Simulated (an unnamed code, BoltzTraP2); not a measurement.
# Band extrema and thermoelectric coefficients of NaC, part 4 of 4

Aim: where do the bands of NaC have their extrema, how heavy are electrons and holes, and what Seebeck coefficient follows?

unnamed code; DFT PBE, scalar-relativistic, plane waves, PAW.

So far, gap on the ground-state mesh (eV): step 2 (a first look on a coarse mesh) 3.68; step 4 (relaxing the structure) 3.50; step 5 (tighter thresholds) 3.50; step 6 (band mesh and path) 3.50; step 7 (curvature at the band edges) 3.50.

**9. The same bands in BoltzTraP2**

BoltzTraP2 reads the same dense bands, as an independent check.

This step: DFT PBE, scalar-relativistic, plane waves, PAW; rigid bands, constant relaxation time (BoltzTraP2 26.3.1).

Started as:

```
$ btp2 -vv -n 2 interpolate -m 5 -e -0.13 -E 0.13 boltztrap.boltztrap
$ btp2 -vv -n 2 integrate interpolation.bt2 250:800:250
```

Numbers of over 12 decimals in the logs are rounded to 6 here.

Output:

```text
[... loader messages cut ...]
INFO    │ successfully loaded a VASP calculation
INFO    │ Fermi energy: 0.112755
INFO    │ Number of independent second-order linear response tensors: 3
INFO    │ Nvalence (before BANDANA) = 26.0
INFO    │ BANDANA output
INFO    │ 10 -0.023297 0.011184 True
INFO    │ 11 -0.00549381 0.023182 True
INFO    │ 12 0.022887 0.048410 True
INFO    │ 13 0.177100 0.269528 True
INFO    │ 14 0.219696 0.296003 True
INFO    │ Nvalence (after BANDANA chops off low and high lying bands) = 6.0
INFO    │ there are 280 irreducible k points in the input
INFO    │ 1400 irreducible k points have been requested
INFO    │ 8 unique rotations
INFO    │ 11200 total k points in the sphere
INFO    │ 1554 irreducible k points have been generated
INFO    │ the interpolation took 0.16 s
INFO    │ about to save the results to <dir>
INFO    │ saving the results took 0.0365 s
INFO    │ successfully loaded a BT2 calculation
INFO    │ Fermi energy: 0.112755
INFO    │ sucessfully loaded interpolation.bt2
INFO    │ rebuilding the bands took 0.152 s
INFO    │ computing the DOS took 0.0739 s
INFO    │ smoothing the DOS took 0.000589 s
INFO    │ Temperatures: [250. 500. 750.]
INFO    │ Fermi level from DFT: 0.112755
INFO    │ Refined Fermi level: 0.112956
INFO    │ Intrinsic chemical potential for each T: [0.11295594 0.11295594 0.11295594]
INFO    │ Chemical potentials: [-1.33131860e-03 -9.35860946e-04 -5.40403293e-04 -1.44945641e-04
INFO    │  ...
INFO    │ computing the FD moments took 0.18 s
INFO    │ trace output file: interpolation.trace
INFO    │ conductivity/seebeck output file: interpolation.condtens
INFO    │ Hall coefficient output file: interpolation.halltens
INFO    │ JSON output file: interpolation.btj
```

Run time: 3.7 s. Hardware: 2 threads of Arm Neoverse V2, shared host; peak memory 0.44 GiB; 3.9 s of CPU time.

Resolved: 1.6 or more steps of the interpolation mesh to the thermal or Fermi wavevector, and some 400 points in the thermal shell; interpolated between the rows of .condtens and .halltens to the stated doping. Transport, by row:

| T (K) | doping (cm^-3, + holes) | mu - E_VBM (eV) | S x (uV/K) | S y (uV/K) | S z (uV/K) | sigma/tau x (1/(Ω m s)) | sigma/tau y (1/(Ω m s)) | sigma/tau z (1/(Ω m s)) | kappa_e/tau x (W/(m K s)) | kappa_e/tau y (W/(m K s)) | kappa_e/tau z (W/(m K s)) | R_H xyz, B along z (cm³/C) | resolved by the mesh |
| --- | --- | --- | --- | --- | --- | --- | --- | --- | --- | --- | --- | --- | --- |
| 250 | -1.00e21 | 3.73 | -41.4 | -39.6 | -20.5 | 3.72e19 | 3.38e19 | 1.22e19 | 2.21e14 | 2.00e14 | 6.61e13 | -0.00622 | no |
| 250 | -3.00e20 | 3.608 | -85.4 | -80.6 | -70.9 | 1.15e19 | 1.10e19 | 5.10e18 | 6.37e13 | 6.11e13 | 2.68e13 | -0.0207 | no |
| 250 | -1.00e20 | 3.547 | -146.7 | -141.4 | -135.5 | 3.80e18 | 3.76e18 | 1.86e18 | 1.97e13 | 1.96e13 | 8.99e12 | -0.0623 | no |
| 250 | -3.00e19 | 3.507 | -235.9 | -228.4 | -225.9 | 1.14e18 | 1.16e18 | 5.79e17 | 5.62e12 | 5.63e12 | 2.60e12 | -0.204 | no |
| 250 | -1.00e19 | 3.479 | -325.6 | -317.6 | -316.1 | 3.80e17 | 3.94e17 | 1.96e17 | 1.83e12 | 1.85e12 | 8.56e11 | -0.606 | no |
| 250 | -1.00e18 | 3.427 | -521.7 | -513.5 | -512.3 | 3.81e16 | 3.97e16 | 1.97e16 | 1.81e11 | 1.83e11 | 8.51e10 | -6.02 | no |
| 250 | 1.00e18 | 0.1327 | 743.3 | 745.6 | 742.3 | 4.09e15 | 2.62e16 | 7.36e14 | 1.60e10 | 1.05e11 | 4.58e9 | 5.45 | yes |
| 250 | 1.00e19 | 0.083 | 545.1 | 547.4 | 544.7 | 4.09e16 | 2.62e17 | 7.35e15 | 1.60e11 | 1.05e12 | 4.61e10 | 0.544 | yes |
| 250 | 3.00e19 | 0.059 | 450.8 | 453.1 | 451.3 | 1.22e17 | 7.85e17 | 2.19e16 | 4.80e11 | 3.15e12 | 1.38e11 | 0.181 | yes |
| 250 | 1.00e20 | 0.0321 | 348.2 | 350.5 | 351.8 | 4.07e17 | 2.61e18 | 7.18e16 | 1.60e12 | 1.05e13 | 4.57e11 | 0.0541 | yes |
| 250 | 3.00e20 | 0.0056 | 256.3 | 258.5 | 268.5 | 1.21e18 | 7.75e18 | 2.07e17 | 4.76e12 | 3.14e13 | 1.35e12 | 0.0178 | yes |
| 250 | 1.00e21 | -0.0298 | 158.8 | 160.9 | 193.6 | 3.90e18 | 2.52e19 | 6.64e17 | 1.59e13 | 1.06e14 | 4.24e12 | 0.00517 | yes |
| 500 | -1.00e21 | 3.72 | -86.5 | -79.7 | -38.4 | 3.66e19 | 3.29e19 | 1.09e19 | 4.27e14 | 3.67e14 | 9.12e13 | -0.00624 | yes |
| 500 | -3.00e20 | 3.592 | -149.1 | -143.5 | -120.4 | 1.13e19 | 1.07e19 | 4.58e18 | 1.21e14 | 1.10e14 | 3.68e13 | -0.0208 | no |
| 500 | -1.00e20 | 3.518 | -228.7 | -222.4 | -204.3 | 3.79e18 | 3.65e18 | 1.67e18 | 3.84e13 | 3.58e13 | 1.28e13 | -0.0621 | yes |
| 500 | -3.00e19 | 3.456 | -326.6 | -319.6 | -303.5 | 1.14e18 | 1.11e18 | 5.16e17 | 1.13e13 | 1.06e13 | 3.88e12 | -0.206 | yes |
| 500 | -1.00e19 | 3.405 | -419.5 | -412.3 | -396.8 | 3.79e17 | 3.71e17 | 1.74e17 | 3.72e12 | 3.51e12 | 1.29e12 | -0.619 | yes |
| 500 | -1.00e18 | 3.305 | -617 | -609.7 | -594.6 | 3.79e16 | 3.72e16 | 1.74e16 | 3.70e11 | 3.50e11 | 1.29e11 | -6.18 | yes |
| 500 | 1.00e18 | 0.3098 | 803.8 | 810.3 | 858.3 | 3.64e15 | 2.40e16 | 8.42e14 | 2.14e10 | 1.55e11 | 8.32e9 | 4.98 | yes |
| 500 | 1.00e19 | 0.2105 | 605.5 | 611.9 | 660.3 | 3.64e16 | 2.40e17 | 8.43e15 | 2.15e11 | 1.55e12 | 8.42e10 | 0.498 | yes |
| 500 | 3.00e19 | 0.1629 | 510.8 | 517.2 | 565.8 | 1.09e17 | 7.21e17 | 2.53e16 | 6.46e11 | 4.66e12 | 2.53e11 | 0.166 | yes |
| 500 | 1.00e20 | 0.1102 | 407.1 | 413.6 | 462.6 | 3.62e17 | 2.40e18 | 8.46e16 | 2.16e12 | 1.55e13 | 8.42e11 | 0.0497 | yes |
| 500 | 3.00e20 | 0.0605 | 312.5 | 319.1 | 369.3 | 1.08e18 | 7.16e18 | 2.56e17 | 6.48e12 | 4.68e13 | 2.52e12 | 0.0164 | yes |
| 500 | 1.00e21 | 2.00e-4 | 208.7 | 216 | 268.6 | 3.51e18 | 2.35e19 | 8.86e17 | 2.19e13 | 1.59e14 | 8.48e12 | 0.00482 | yes |
| 750 | -1.00e21 | 3.704 | -123.1 | -112.5 | -56.3 | 3.63e19 | 3.18e19 | 9.40e18 | 5.96e14 | 4.87e14 | 9.52e13 | -0.00625 | yes |
| 750 | -3.00e20 | 3.564 | -199.5 | -190.5 | -151.1 | 1.12e19 | 1.02e19 | 3.92e18 | 1.76e14 | 1.50e14 | 3.62e13 | -0.0208 | yes |
| 750 | -1.00e20 | 3.472 | -284.7 | -275.7 | -241.5 | 3.74e18 | 3.50e18 | 1.43e18 | 5.74e13 | 4.97e13 | 1.28e13 | -0.0623 | yes |
| 750 | -3.00e19 | 3.387 | -385 | -375.8 | -343.6 | 1.12e18 | 1.06e18 | 4.42e17 | 1.70e13 | 1.48e13 | 3.92e12 | -0.207 | yes |
| 750 | -1.00e19 | 3.314 | -478.6 | -469.4 | -437.7 | 3.75e17 | 3.54e17 | 1.48e17 | 5.65e12 | 4.94e12 | 1.31e12 | -0.622 | yes |
| 750 | -1.00e18 | 3.164 | -676.5 | -667.3 | -635.9 | 3.75e16 | 3.54e16 | 1.49e16 | 5.63e11 | 4.93e11 | 1.31e11 | -6.22 | yes |
| 750 | 1.00e18 | 0.4994 | 830.8 | 837.6 | 895 | 3.22e15 | 2.20e16 | 9.92e14 | 2.43e10 | 1.68e11 | 1.22e10 | 4.63 | yes |
| 750 | 1.00e19 | 0.3505 | 632.4 | 639.2 | 696.6 | 3.22e16 | 2.20e17 | 9.92e15 | 2.44e11 | 1.68e12 | 1.22e11 | 0.463 | yes |
| 750 | 3.00e19 | 0.2793 | 537.8 | 544.5 | 602 | 9.65e16 | 6.60e17 | 2.98e16 | 7.33e11 | 5.04e12 | 3.66e11 | 0.154 | yes |
| 750 | 1.00e20 | 0.2007 | 434 | 440.7 | 498.2 | 3.21e17 | 2.20e18 | 9.96e16 | 2.45e12 | 1.68e13 | 1.22e12 | 0.0462 | yes |
| 750 | 3.00e20 | 0.1275 | 339.1 | 345.8 | 403.5 | 9.56e17 | 6.56e18 | 3.01e17 | 7.37e12 | 5.04e13 | 3.69e12 | 0.0153 | yes |
| 750 | 1.00e21 | 0.0417 | 234.5 | 241.4 | 299.2 | 3.11e18 | 2.15e19 | 1.03e18 | 2.48e13 | 1.69e14 | 1.26e13 | 0.00447 | yes |

**10. Summary of results**

| Item | Value |
| --- | --- |
| gap | 3.502 eV, indirect |
| valence-band maximum | W |
| conduction-band minimum | T |
| electron masses (mₑ) | 0.727, 0.737, 1.33 |
| electron valleys | 2 |
| hole masses (mₑ) | 0.89, 5.12, 12.6 |
| hole valleys | 2 |
| Seebeck coefficient at 300 K, n-type 1e19 cm⁻³ (x, y, z) | -351, -344, -337 µV/K |
| Seebeck coefficient at 300 K, p-type 1e19 cm⁻³ (x, y, z) | 564, 567, 583 µV/K |

In words: NaC has an indirect gap of 3.50 eV at this level, from W to T, with conductivity masses of 0.86 mₑ (from the curvature) for electrons and 2.1 mₑ for holes. The conduction valley is anisotropic: its heaviest mass is 1.8 times its lightest. At 1e20 cm⁻³ and 300 K the power factor over τ is larger for holes, by a factor of 1.7; equal relaxation times are assumed, which favours heavy bands. Between 1e17 and 1e18 cm⁻³ the Seebeck coefficient of holes falls by 198 µV/K, the (k/e) ln 10 = 198 µV/K a decade of a non-degenerate gas. At 300 K and 1e18 cm⁻³ the holes give a Lorenz number of 1.52e-8 V²/K², against 1.86e-8 for one parabolic band: bands that are flat along one direction or narrow against kT pull it down (1.49e-8 in two dimensions). Semilocal functionals usually give gaps that are too small, and light masses that are too light along with them.

[Launcher and loader lines and one remark on files are left out of these logs.]

[Logs are printed without paths, hosts, clocks, repeated set-up lines and the standing remarks that a program may print on its own settings, such as how far it seeks lower states.]

[Hosts, paths, dates, database ids (printed as entryN), source tags and the programs' standing remarks are cut or masked in the printed files.]
